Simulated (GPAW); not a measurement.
# Rb2Te (Fm-3m): G0W0 on several meshes in GPAW

Aim: the GW shift of Rb2Te (Fm-3m) against the k mesh.

Method: LDA and many-body steps on it, plane waves, in GPAW 26.7.0.

This is a report of a sequence of runs, with most program output left out.

### Step 1. The starting structure

Symmetry: Fm-3m, No. 225, cubic system. Conventional cell: a = 8.562 Å, b = 8.562 Å, c = 8.562 Å, α = 90.00°, β = 90.00°, γ = 90.00°. Rb has 4 Te at 3.71 Å nearest. Nearest to Te lie 8 Rb at 3.71 Å. Farther neighbours and most contacts between anions are not listed.

As a file:

```cif
data_structure
_symmetry_space_group_name_H-M 'P 1'
_symmetry_Int_Tables_number 1
_cell_length_a 6.0544
_cell_length_b 6.0544
_cell_length_c 6.0544
_cell_angle_alpha 60.000
_cell_angle_beta 60.000
_cell_angle_gamma 60.000
_cell_volume 156.93
loop_
_atom_site_label
_atom_site_type_symbol
_atom_site_fract_x
_atom_site_fract_y
_atom_site_fract_z
_atom_site_occupancy
Rb1 Rb 0.25000 0.25000 0.25000 1
Rb2 Rb 0.75000 0.75000 0.75000 1
Te3 Te 0.00000 0.00000 0.00000 1
```

The cell and positions are those that the Materials Project relaxed with its own functionals (PBE, PBE+U or r2SCAN), kept fixed. Spin-orbit coupling is left out unless a step names it.

### Step 2. Empty states on the mesh, 2×2×2 mesh, 538 bands

This step: GPAW 26.7.0; DFT, LDA, plane waves, PAW.

The sums over transitions need many empty states on a uniform mesh; this step solves for them.

File run.py:

```python
import json
import numpy as np
from gpaw.mpi import world
from gpaw import GPAW

calc = GPAW('gs.gpw').fixed_density(kpts={'size': (2, 2, 2), 'gamma': True},
    parallel={'domain': 1, 'band': 1},
    txt='nscf.txt')
calc.diagonalize_full_hamiltonian(nbands=538)
calc.write('full.gpw', mode='all')
res = {}
kpts = calc.get_ibz_k_points()
res['kpts'] = kpts
res['eigenvalues'] = [calc.get_eigenvalues(kpt=k) for k in range(len(kpts))]
res['n_electrons'] = calc.get_number_of_electrons()

if world.rank == 0:
    with open('result.json', 'w') as f:
        json.dump(res, f, default=lambda x: x.tolist())
```

On the command line:

```sh
$ mpirun -n 3 gpaw python run.py
```

Run time: 36 s. Hardware: 3 MPI ranks of Arm Neoverse V2, shared host; peak memory 2.8 GiB; 1.8 min of CPU time.

This step gave:

```
gap                                                           : 1.654 eV
k of the valence top                                          : 0.5, 0.5, 0
k of the conduction bottom                                    : 0, 0, 0
least direct gap                                              : 1.857 eV
k points computed                                             : 3
lowest point of the top converged band, above the valence top : 124.3965 eV
```

On this mesh the gap is 1.654 eV.

### Step 3. 2×2×2

Now the one-shot GW correction: screening in the RPA, then the self-energy of the levels asked for.

This step: G0W0 on LDA, plane waves, PAW.

File run.py:

```python
import json
import numpy as np
from gpaw.mpi import world
from gpaw.response.g0w0 import G0W0

gw = G0W0('full.gpw',
    filename='gw',
    kpts=[0, 1],
    bands=(10, 14),
    ecut=39,
    nbands=86,
    integrate_gamma='WS',
    ppa=True)
gw.calculate()
res = {mode: {k: v for k, v in r.items() if k != 'sigma_eskwn'}
       for mode, r in gw.all_results.items()}

if world.rank == 0:
    with open('result.json', 'w') as f:
        json.dump(res, f, default=lambda x: x.tolist())
```

On the command line:

```sh
$ mpirun -n 4 gpaw python run.py
```

It took 6.1 s on 4 MPI ranks; peak memory 1.3 GiB.

This step gave:

```yaml
g0w0_gap_on_the_points_computed: 2.901 eV
least_direct_g0w0_gap_on_the_computed_points: 3.137 eV
z_at_the_valence_top: 0.7994
z_at_the_conduction_bottom: 0.8367
starting_gap_on_the_mesh: 1.654 eV
k_of_the_valence_top: 0.5, 0.5, 0
k_of_the_conduction_bottom: 0, 0, 0
```

The gap on the mesh goes from 1.65 eV to 2.90 eV, a correction of +1.25 eV.

### Step 4. Empty states on the mesh, 4×4×4 mesh, 96 bands

This step: DFT, LDA, plane waves, PAW.

File run.py:

```python
import json
import numpy as np
from gpaw.mpi import world
from gpaw import GPAW

calc = GPAW('gs.gpw').fixed_density(kpts={'size': (4, 4, 4), 'gamma': True},
    nbands=112,
    convergence={'bands': 96},
    txt='nscf.txt')
calc.write('full.gpw', mode='all')
res = {}
kpts = calc.get_ibz_k_points()
res['kpts'] = kpts
res['eigenvalues'] = [calc.get_eigenvalues(kpt=k) for k in range(len(kpts))]
res['n_electrons'] = calc.get_number_of_electrons()

if world.rank == 0:
    with open('result.json', 'w') as f:
        json.dump(res, f, default=lambda x: x.tolist())
```

On the command line:

```sh
$ mpirun -n 4 gpaw python run.py
```

Wall time 19 s (4 MPI ranks); peak memory 0.85 GiB.

Numbers from this step:

```yaml
gap: 1.654 eV
k_of_the_valence_top: 0.5, 0.5, 0
k_of_the_conduction_bottom: 0, 0, 0
least_direct_gap: 1.857 eV
k_points_computed: 8
lowest_point_of_the_top_converged_band_above_the_valence_top: 34.23 eV
```

On this mesh the gap is 1.654 eV.

### Step 5. 4×4×4

This step: G0W0 on LDA, plane waves, PAW.

File run.py:

```python
import json
import numpy as np
from gpaw.mpi import world
from gpaw.response.g0w0 import G0W0

gw = G0W0('full.gpw',
    filename='gw',
    kpts=[0, 5],
    bands=(10, 14),
    ecut=39,
    nbands=86,
    integrate_gamma='WS',
    ppa=True)
gw.calculate()
res = {mode: {k: v for k, v in r.items() if k != 'sigma_eskwn'}
       for mode, r in gw.all_results.items()}

if world.rank == 0:
    with open('result.json', 'w') as f:
        json.dump(res, f, default=lambda x: x.tolist())
```

On the command line:

```sh
$ mpirun -n 4 gpaw python run.py
```

It took 29 s on 4 MPI ranks; peak memory 1.4 GiB; 1.9 min of CPU time.

Numbers from this step:

- G0W0 gap on the points computed: 2.837 eV
- least direct G0W0 gap on the computed points: 3.061 eV
- Z at the valence top: 0.8006
- Z at the conduction bottom: 0.8436
- starting gap on the mesh: 1.654 eV
- k of the valence top: 0.5, 0.5, 0
- k of the conduction bottom: 0, 0, 0

Against G0W0 in GPAW (2×2×2 mesh, 86 bands, screening to 39 eV, Godby-Needs plasmon pole), the gap moves by −0.063 eV.

### Step 6. Side by side

Times are wall times on 4 MPI ranks of Arm Neoverse V2, shared host, good to a factor of about two.

```csv
run,mesh,bands,screening cutoff (eV),DFT gap (eV),gap on the mesh (eV),direct (eV),time
2×2×2,2×2×2,86,39,1.654,2.901,3.137,6.1 s
4×4×4,4×4×4,86,39,1.654,2.837,3.061,29 s
```

### Step 7. Outcome

| Quantity | Value |
| --- | --- |
| 2×2×2 | 2.901 eV |
| 4×4×4 | 2.837 eV |
| known limits | not at the basis limit; no spin-orbit coupling; coarse k mesh |

In words: 4×4×4: −0.063 eV against 2×2×2. Bands and cutoff are finite, so the gap is not at the basis limit. The miss can reach some tenths of an eV and take either sign; the mesh is an error of its own. These stock PAW sets were not made for GW; the filled d or f shell of Te lies in the frozen core, which bears on start and correction. In the G0W0 runs levels were corrected at 2 k points alone, so a gap called «on the mesh» is the least over those, and an edge elsewhere would be missed. The 2×2×2 mesh is coarse for this cell, which bears on the long-range parts of exchange and screening. Mesh or cutoff lie under what a gap needs, so these runs test behaviour and cost; their gaps are not to be quoted. The many-body steps are scalar-relativistic: spin-orbit coupling is not in them.

[Paths, hosts, dates, memory and timing lines, banners, echoed tables and standing remarks are left out of the program output.]

[Logs are printed without paths, hosts, clocks, repeated set-up lines and the standing remarks that a program may print on its own settings, such as how far it seeks lower states.]

[Runs of the session that timed out or met a known fault of the program may be left out.]

[Hosts, paths, dates, database ids (printed as entryN), source tags and the programs' standing remarks are cut or masked in the printed files.]
